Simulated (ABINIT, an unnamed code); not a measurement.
## How the form of the self-energy moves the gap of CsHgF3 (Pm-3m)

Wanted: the gap of CsHgF3 (Pm-3m) under several approximations, with cost.

Calculated with ABINIT 10.8.3; LDA and many-body steps on it, plane waves.

### 1. Starting point

Symmetry: Pm-3m, No. 221, cubic system. The conventional cell has a = 4.570 Å, b = 4.570 Å, c = 4.570 Å, α = 90.00°, β = 90.00°, γ = 90.00°. Cs has 12 F at 3.23 Å nearest. Nearest to Hg lie 6 F at 2.29 Å. Nearest to F lie 2 Hg at 2.29 Å and 4 Cs at 3.23 Å. Farther neighbours and most contacts between anions are not listed.

The cell and positions come from the Crystallography Open Database and are kept as given unless a step says otherwise. Spin-orbit coupling is left out unless a step names it.

### 2. Empty states on the mesh, 2×2×2 mesh, 198 bands

This step: ABINIT 10.8.3; DFT, LDA, plane waves, norm-conserving pseudopotentials.

The sums over transitions need many empty states on a uniform mesh; this step solves for them.

Contents of run.abi:

```
acell 3*1.0 Angstrom
rprim 
  4.570000000000 0.000000000000 0.000000000000
  0.000000000000 4.570000000000 0.000000000000
  0.000000000000 0.000000000000 4.570000000000
ntypat 3
znucl 55 80 9
natom 5
typat 1 2 3 3 3
xred 
  0.000000000000 0.000000000000 0.000000000000
  0.500000000000 0.500000000000 0.500000000000
  0.000000000000 0.500000000000 0.500000000000
  0.500000000000 0.000000000000 0.500000000000
  0.500000000000 0.500000000000 0.000000000000
pp_dirpath "pseudos"
pseudos "Cs.upf, Hg.upf, F.upf"
ecut 36
ngkpt 2 2 2
nshiftk 1
shiftk 0 0 0
kptopt 1
chksymbreak 0
iscf -2
irdden 1
istwfk *1
nband 198
nbdbuf 18
tolwfr 1e-09
nstep 60
prtvol 0
indata_prefix "in"
outdata_prefix "out"
tmpdata_prefix "tmp"
```

On the command line:

```sh
$ OMP_NUM_THREADS=1 mpirun -n 4 abinit run.abi > log
```

Numbers of over 12 decimals in the logs are rounded to 6 here.

The log of the run:

```text
.Version 10.8.3 of ABINIT. v10.8.2 released Aug 2026.

 Symmetries : space group Pm -3 m (#221); Bravais cP (primitive cubic)
[... echo of the input left out ...]
== DATASET  1 ==================================================================
-   mpi_nproc: 4, omp_nthreads: 1 (-1 if OMP is not activated)

--- !DatasetInfo
iteration_state: {dtset: 1, }
dimensions: {natom: 5, nkpt: 4, mband: 198, nsppol: 1, nspinor: 1, nspden: 1, mpw: 6704, }
cutoff_energies: {ecut:  36.0, pawecutdg:  -1.0, }
[...]
2.69730    2.69730    2.69897    2.69897    2.69897    2.71728    2.81623    2.81623
   2.81623    2.83585    2.83585    2.84245    2.84245    2.85040    2.86627    2.86659
   2.86659    2.86659    3.04349    3.04684    3.05521    3.06364
 prteigrs : prtvol=0 or 1, do not print more k-points.

== END DATASET(S) ==============================================================
================================================================================

 -outvars: echo values of variables after computation  --------
            nband         198
             nkpt           4
          spgroup         221
 [... the other variables as echoed above ...]

 Calculation completed.
```

Run time: 66 s. Hardware: 4 MPI ranks of Arm Neoverse V1, shared host; peak memory 0.44 GiB; 4.4 min of CPU time.

This step gave:

```yaml
gap: 0.4452 eV
k_of_the_valence_top: 0.5, 0.5, 0
k_of_the_conduction_bottom: 0, 0, 0
least_direct_gap: 2.582 eV
k_points_computed: 4
lowest_point_of_the_top_converged_band_above_the_valence_top: 70.9586 eV
```

On this mesh the gap is 0.445 eV.

The density comes from a self-consistent run that is not shown.

### 3. Screening, 2×2×2 mesh, 88 bands, screening to 114.3 eV

The RPA dielectric matrix is built and inverted for each q.

This step: RPA screening on LDA, plane waves, norm-conserving pseudopotentials.

Changes to run.abi since step 2:

```diff
@@ -23,10 +23,11 @@
 chksymbreak 0
-iscf -2
-irdden 1
 istwfk *1
-nband 198
-nbdbuf 18
-tolwfr 1e-09
-nstep 60
-prtvol 0
+occopt 1
+irdwfk 1
+optdriver 3
+nband 88
+ecuteps 4.2
+inclvkb 2
+awtr 1
+symchi 1
 indata_prefix "in"
```

The log of the run:

```text
.Version 10.8.3 of ABINIT. v10.8.2 released Aug 2026.

 Symmetries : space group Pm -3 m (#221); Bravais cP (primitive cubic)
[... echo of the input left out ...]
== DATASET  1 ==================================================================
-   mpi_nproc: 4, omp_nthreads: 1 (-1 if OMP is not activated)

--- !DatasetInfo
iteration_state: {dtset: 1, }
dimensions: {natom: 5, nkpt: 4, mband: 88, nsppol: 1, nspinor: 1, nspden: 1, mpw: 6704, }
cutoff_energies: {ecut:  36.0, pawecutdg:  -1.0, }
electrons: {nelect:   5.00000000E+01, charge:   0.00000000E+00, occopt:   1.00000000E+00, tsmear:   1.00000000E-02, }

 SCREENING: Calculation of the susceptibility and dielectric matrices

 Based on a program developped by R.W. Godby, V. Olevano, G. Onida, and L. Reining.
 Incorporated in ABINIT by V. Olevano, G.-M. Rignanese, and M. Torrent.
.Using double precision arithmetic ; gwpc =  8

[... cell and pseudopotentials left out ...]
--------------------------------------------------------------------------------

 ==== K-mesh for the wavefunctions ====
 Number of points in the irreducible wedge :     4
[... list of points left out ...]
 Together with 48 symmetry operations and time-reversal symmetry
 yields     8 points in the full Brillouin Zone.

 ==== Q-mesh for the screening function ====
 Number of points in the irreducible wedge :     4
[... list of points left out ...]
 Together with 48 symmetry operations and time-reversal symmetry
 yields     8 points in the full Brillouin Zone.

 setmesh: FFT mesh size selected  =    32x   32x   32
          total number of points  =        32768

 vcoul_init : cutoff-mode = AUXILIARY_FUNCTION
 q-points for optical limit:   1
     1)      0.000010    0.000020    0.000030

- screening: taking advantage of time-reversal symmetry
- Maximum band index for partially occupied states nbvw = 25
- Remaining bands to be divided among processors   nbcw = 63
- Number of bands treated by each node ~15

 Number of electrons calculated from density =   50.0000; Expected =   50.0000
 average of density, n =  0.077629
 r_s =    1.4542
 omega_plasma =   26.8762 [eV]

 calculating chi0 at frequencies [eV] :
  1    0.000000E+00    0.000000E+00
  2    0.000000E+00    2.687621E+01

--------------------------------------------------------------------------------
  q-point number  1        q = ( 0.000000, 0.000000, 0.000000) [r.l.u.]
--------------------------------------------------------------------------------
[... chi0 elements left out ...]
 For q-point:  0.000010 0.000020 0.000030
  dielectric constant =   3.3567
  dielectric constant without local fields =   3.6031

  Average fulfillment of the sum rule on Im[epsilon] for q-point    1 :     38.82  [%]
[... wings left out ...]
  q-point number  2        q = ( 0.500000, 0.000000, 0.000000) [r.l.u.]
--------------------------------------------------------------------------------
[... chi0 elements left out ...]
  Average fulfillment of the sum rule on Im[epsilon] for q-point    2 :     48.31  [%]

 [... 2 further q-points ...]
```

Wall time 16 s (4 MPI ranks); peak memory 0.99 GiB.

This step gave:

```
ε∞ with local fields, on this mesh, along the program's q direction : 3.357
the same without local fields                                       : 3.603
plasma frequency                                                    : 26.88 eV
plane waves in the screening matrix                                 : 251
```

Local fields lower ε∞ by 7 %. On a Γ-centred mesh this coarse the value itself is usually too large, while a short band sum pulls it down.

### 4. G0W0, Godby-Needs plasmon pole

The self-energy is evaluated for the states that the input lists, and the levels follow from it, in one-shot runs by the linearised quasiparticle equation.

This step: G0W0 on LDA, plane waves, norm-conserving pseudopotentials.

Changes to run.abi since step 3:

```diff
@@ -26,8 +26,17 @@
 irdwfk 1
-optdriver 3
+optdriver 4
 nband 88
+gwcalctyp 0
+ecutsigx 36
+symsigma 1
+nkptgw 2
+kptgw 
+  0.5000000000 0.5000000000 0.0000000000
+  0.0000000000 0.0000000000 0.0000000000
+bdgw 
+  23 27
+  23 28
 ecuteps 4.2
-inclvkb 2
-awtr 1
-symchi 1
+irdscr 1
+ppmodel 1
 indata_prefix "in"
```

The log of the run:

```text
.Version 10.8.3 of ABINIT. v10.8.2 released Aug 2026.

 Symmetries : space group Pm -3 m (#221); Bravais cP (primitive cubic)
[... echo of the input left out ...]
== DATASET  1 ==================================================================
-   mpi_nproc: 4, omp_nthreads: 1 (-1 if OMP is not activated)

--- !DatasetInfo
iteration_state: {dtset: 1, }
dimensions: {natom: 5, nkpt: 4, mband: 88, nsppol: 1, nspinor: 1, nspden: 1, mpw: 6704, }
cutoff_energies: {ecut:  36.0, pawecutdg:  -1.0, }
electrons: {nelect:   5.00000000E+01, charge:   0.00000000E+00, occopt:   1.00000000E+00, tsmear:   1.00000000E-02, }

 SIGMA: Calculation of the GW corrections

 Based on a program developped by R.W. Godby, V. Olevano, G. Onida, and L. Reining.
 Incorporated in ABINIT by V. Olevano, G.-M. Rignanese, and M. Torrent.
.Using double precision arithmetic ; gwpc =  8

[... cell and pseudopotentials left out ...]
--------------------------------------------------------------------------------

 ==== K-mesh for the wavefunctions ====
 Number of points in the irreducible wedge :     4
[... list of points left out ...]
 Together with 48 symmetry operations and time-reversal symmetry
 yields     8 points in the full Brillouin Zone.

 ==== Q-mesh for screening function ====
 Number of points in the irreducible wedge :     4
[... list of points left out ...]
 Together with 48 symmetry operations and time-reversal symmetry
 yields     8 points in the full Brillouin Zone.

 vcoul_init : cutoff-mode = AUXILIARY_FUNCTION
 q-points for optical limit:   1
     1)      0.000010    0.000020    0.000030
 setmesh: FFT mesh size selected  =    48x   48x   48
          total number of points  =       110592

 Number of electrons calculated from density =   50.0000; Expected =   50.0000
 average of density, n =  0.077629
 r_s =    1.4542
 omega_plasma =   26.8762 [eV]

 === KS Band Gaps ===
  >>>> For spin  1
   Minimum direct gap =   2.5823 [eV], located at k-point      :   0.0000  0.0000  0.0000
   Fundamental gap    =   0.4452 [eV], Top of valence bands at :   0.5000  0.5000  0.5000
                                       Bottom of conduction at :   0.0000  0.0000  0.0000
 SIGMA fundamental parameters:
 PLASMON POLE MODEL  1
 number of plane-waves for SigmaX                 6667
 number of plane-waves for SigmaC and W            251
 number of plane-waves for wavefunctions          6667
 number of bands                                    88
 number of independent spin polarizations            1
 number of spinorial components                      1
 number of k-points in IBZ                           4
 number of q-points in IBZ                           4
 number of symmetry operations                      48
 number of k-points in BZ                            8
 number of q-points in BZ                            8
 number of frequencies for dSigma/dE                 9
 frequency step for dSigma/dE [eV]                0.25
 number of omega for Sigma on real axis              0
 max omega for Sigma on real axis  [eV]           0.00
 zcut for avoiding poles [eV]                     0.10

 EPSILON^-1 parameters (SCR file):
 dimension of the eps^-1 matrix on file            251
 dimension of the eps^-1 matrix used               251
 number of plane-waves for wavefunctions          6667
 number of bands                                    88
 number of q-points in IBZ                           4
 number of frequencies                               2
 number of real frequencies                          1
 number of imag frequencies                          1

 matrix elements of self-energy operator (all in [eV])

 Perturbative Calculation

--- !SelfEnergy_ee
iteration_state: {dtset: 1, }
kpoint     : [   0.500,    0.500,    0.000, ]
spin       : 1
KS_gap     :    4.095
QP_gap     :    6.295
Delta_QP_KS:    2.199
data: !SigmaeeData |
     Band     E0 <VxcDFT>   SigX SigC(E0)      Z dSigC/dE  Sig(E)    E-E0       E
       23   0.449 -22.195 -29.534   6.158   0.768  -0.302 -23.101  -0.906  -0.457
       24   0.449 -22.195 -29.534   6.158   0.768  -0.302 -23.101  -0.906  -0.457
       25   2.484 -24.708 -29.992   4.885   0.791  -0.264 -25.024  -0.316   2.168
       26   6.579 -18.573 -13.877  -2.363   0.808  -0.238 -16.689   1.883   8.463
       27  10.255 -10.770  -5.905  -2.911   0.854  -0.171  -9.101   1.669  11.925

--- !SelfEnergy_ee
iteration_state: {dtset: 1, }
kpoint     : [   0.000,    0.000,    0.000, ]
spin       : 1
KS_gap     :    2.582
QP_gap     :    5.122
Delta_QP_KS:    2.540
data: !SigmaeeData |
     Band     E0 <VxcDFT>   SigX SigC(E0)      Z dSigC/dE  Sig(E)    E-E0       E
       23   0.347 -21.417 -28.704   6.066   0.761  -0.314 -22.346  -0.929  -0.582
       24   0.347 -21.417 -28.704   6.066   0.761  -0.314 -22.346  -0.929  -0.582
       25   0.347 -21.417 -28.704   6.066   0.761  -0.314 -22.346  -0.929  -0.582
       26   2.929 -13.755  -9.034  -2.807   0.841  -0.188 -12.144   1.610   4.540
       27   8.932  -8.337  -3.578  -3.094   0.868  -0.152  -6.892   1.445  10.378
       28   8.932  -8.337  -3.578  -3.094   0.868  -0.152  -6.892   1.445  10.378

== END DATASET(S) ==============================================================
================================================================================

 -outvars: echo values of variables after computation  --------
           etotal      0.0000000000E+00
            nband          88
             nkpt           4
          spgroup         221
 [... the other variables as echoed above ...]

 Calculation completed.
```

The job ended after 8.4 s (4 MPI ranks; peak memory 0.81 GiB; 33 s of CPU time).

This step gave:

| Item | Value |
| --- | --- |
| G0W0 gap on the points computed | 2.372 eV |
| starting gap on the mesh | 0.4452 eV |
| k of the valence top | 0.5, 0.5, 0 |
| k of the conduction bottom | 0, 0, 0 |
| Z at the valence top | 0.791 |
| Z at the conduction bottom | 0.841 |
| least direct G0W0 gap on the computed points | 5.122 eV |

The gap on the mesh goes from 0.45 eV to 2.37 eV, a correction of +1.93 eV.

### 5. G0W0, Hybertsen-Louie plasmon pole

Changes to run.abi since step 4:

```diff
@@ -40,3 +40,3 @@
 irdscr 1
-ppmodel 1
+ppmodel 2
 indata_prefix "in"
```

The log of the run:

```text
.Version 10.8.3 of ABINIT. v10.8.2 released Aug 2026.

 Symmetries : space group Pm -3 m (#221); Bravais cP (primitive cubic)
[... echo of the input left out ...]
== DATASET  1 ==================================================================
-   mpi_nproc: 4, omp_nthreads: 1 (-1 if OMP is not activated)

--- !DatasetInfo
iteration_state: {dtset: 1, }
dimensions: {natom: 5, nkpt: 4, mband: 88, nsppol: 1, nspinor: 1, nspden: 1, mpw: 6704, }
cutoff_energies: {ecut:  36.0, pawecutdg:  -1.0, }
electrons: {nelect:   5.00000000E+01, charge:   0.00000000E+00, occopt:   1.00000000E+00, tsmear:   1.00000000E-02, }

 SIGMA: Calculation of the GW corrections

 Based on a program developped by R.W. Godby, V. Olevano, G. Onida, and L. Reining.
 Incorporated in ABINIT by V. Olevano, G.-M. Rignanese, and M. Torrent.
.Using double precision arithmetic ; gwpc =  8

[... cell and pseudopotentials left out ...]
--------------------------------------------------------------------------------

 ==== K-mesh for the wavefunctions ====
 Number of points in the irreducible wedge :     4
[... list of points left out ...]
 Together with 48 symmetry operations and time-reversal symmetry
 yields     8 points in the full Brillouin Zone.

 ==== Q-mesh for screening function ====
 Number of points in the irreducible wedge :     4
[... list of points left out ...]
 Together with 48 symmetry operations and time-reversal symmetry
 yields     8 points in the full Brillouin Zone.

 vcoul_init : cutoff-mode = AUXILIARY_FUNCTION
 q-points for optical limit:   1
     1)      0.000010    0.000020    0.000030
 setmesh: FFT mesh size selected  =    48x   48x   48
          total number of points  =       110592

 Number of electrons calculated from density =   50.0000; Expected =   50.0000
[...]
number of omega for Sigma on real axis              0
 max omega for Sigma on real axis  [eV]           0.00
 zcut for avoiding poles [eV]                     0.10

 EPSILON^-1 parameters (SCR file):
 dimension of the eps^-1 matrix on file            251
 dimension of the eps^-1 matrix used               251
 number of plane-waves for wavefunctions          6667
 number of bands                                    88
 number of q-points in IBZ                           4
 number of frequencies                               2
 number of real frequencies                          1
 number of imag frequencies                          1

 matrix elements of self-energy operator (all in [eV])

 Perturbative Calculation

--- !SelfEnergy_ee
iteration_state: {dtset: 1, }
kpoint     : [   0.500,    0.500,    0.000, ]
spin       : 1
KS_gap     :    4.095
QP_gap     :    6.674
Delta_QP_KS:    2.579
data: !SigmaeeData |
     Band     E0 <VxcDFT>   SigX SigC(E0)      Z dSigC/dE  Sig(E)    E-E0       E
       23   0.449 -22.195 -29.534   5.317   0.865  -0.156 -23.944  -1.749  -1.299
       24   0.449 -22.195 -29.534   5.317   0.865  -0.156 -23.944  -1.749  -1.299
       25   2.484 -24.708 -29.992   4.564   0.874  -0.144 -25.337  -0.629   1.855
[...]
--- !SelfEnergy_ee
iteration_state: {dtset: 1, }
kpoint     : [   0.000,    0.000,    0.000, ]
spin       : 1
KS_gap     :    2.582
QP_gap     :    5.846
Delta_QP_KS:    3.263
data: !SigmaeeData |
     Band     E0 <VxcDFT>   SigX SigC(E0)      Z dSigC/dE  Sig(E)    E-E0       E
[...]
27   8.932  -8.337  -3.578  -3.339   0.903  -0.107  -7.054   1.283  10.215
       28   8.932  -8.337  -3.578  -3.339   0.903  -0.107  -7.054   1.283  10.215

== END DATASET(S) ==============================================================
================================================================================

 -outvars: echo values of variables after computation  --------
           etotal      0.0000000000E+00
            nband          88
             nkpt           4
          spgroup         221
 [... the other variables as echoed above ...]

 Calculation completed.
```

Wall time 8.2 s (4 MPI ranks); peak memory 0.8 GiB; 32 s of CPU time.

Numbers from this step:

| Property | Result |
| --- | --- |
| G0W0 gap on the points computed | 2.504 eV |
| starting gap on the mesh | 0.4452 eV |
| k of the valence top | 0.5, 0.5, 0 |
| k of the conduction bottom | 0, 0, 0 |
| Z at the valence top | 0.874 |
| Z at the conduction bottom | 0.892 |
| least direct G0W0 gap on the computed points | 5.845 eV |

Against G0W0 in ABINIT (2×2×2 mesh, 88 bands, screening to 114.3 eV, Godby-Needs plasmon pole), the gap moves by +0.132 eV.

### 6. G0W0, Engel-Farid plasmon pole

Changes to run.abi since step 5:

```diff
@@ -40,3 +40,3 @@
 irdscr 1
-ppmodel 2
+ppmodel 4
 indata_prefix "in"
```

The log of the run:

```text
.Version 10.8.3 of ABINIT. v10.8.2 released Aug 2026.

 Symmetries : space group Pm -3 m (#221); Bravais cP (primitive cubic)
[... echo of the input left out ...]
== DATASET  1 ==================================================================
-   mpi_nproc: 4, omp_nthreads: 1 (-1 if OMP is not activated)

--- !DatasetInfo
iteration_state: {dtset: 1, }
dimensions: {natom: 5, nkpt: 4, mband: 88, nsppol: 1, nspinor: 1, nspden: 1, mpw: 6704, }
cutoff_energies: {ecut:  36.0, pawecutdg:  -1.0, }
[...]
Band     E0 <VxcDFT>   SigX SigC(E0)      Z dSigC/dE  Sig(E)    E-E0       E
[...]
27   8.932  -8.337  -3.578  -3.147   0.878  -0.140  -6.923   1.415  10.347
       28   8.932  -8.337  -3.578  -3.147   0.878  -0.140  -6.923   1.415  10.347

== END DATASET(S) ==============================================================
================================================================================

 -outvars: echo values of variables after computation  --------
           etotal      0.0000000000E+00
            nband          88
             nkpt           4
          spgroup         221
 [... the other variables as echoed above ...]

 Calculation completed.
```

Wall time 6.1 s (4 MPI ranks); peak memory 0.53 GiB; 24 s of CPU time.

Numbers from this step:

```
G0W0 gap on the points computed              : 2.168 eV
starting gap on the mesh                     : 0.4452 eV
k of the valence top                         : 0.5, 0.5, 0
k of the conduction bottom                   : 0, 0, 0
least direct G0W0 gap on the computed points : 5.055 eV
```

Against G0W0 in ABINIT (2×2×2 mesh, 88 bands, screening to 114.3 eV, Godby-Needs plasmon pole), the gap moves by −0.204 eV.

(Part 1 of 2 ends here.)

[Paths, hosts, dates, memory and timing lines, banners, echoed tables and standing remarks are left out of the program output.]

[Logs are printed without paths, hosts, clocks, repeated set-up lines and the standing remarks that a program may print on its own settings, such as how far it seeks lower states.]

[Runs of the session that timed out or met a known fault of the program may be left out.]

[Hosts, paths, dates, database ids (printed as entryN), source tags and the programs' standing remarks are cut or masked in the printed files.]

[G0W0 gaps are taken among the corrected bands and points alone; a level outside them can change the order at an edge.]

[Where the unnamed code stands beside ABINIT at settings called matched, ABINIT's density can come from a denser mesh and the files from another edition; pairs whose starting gaps differed by over 0.03 eV were left out, so agreement reads better than it is.]
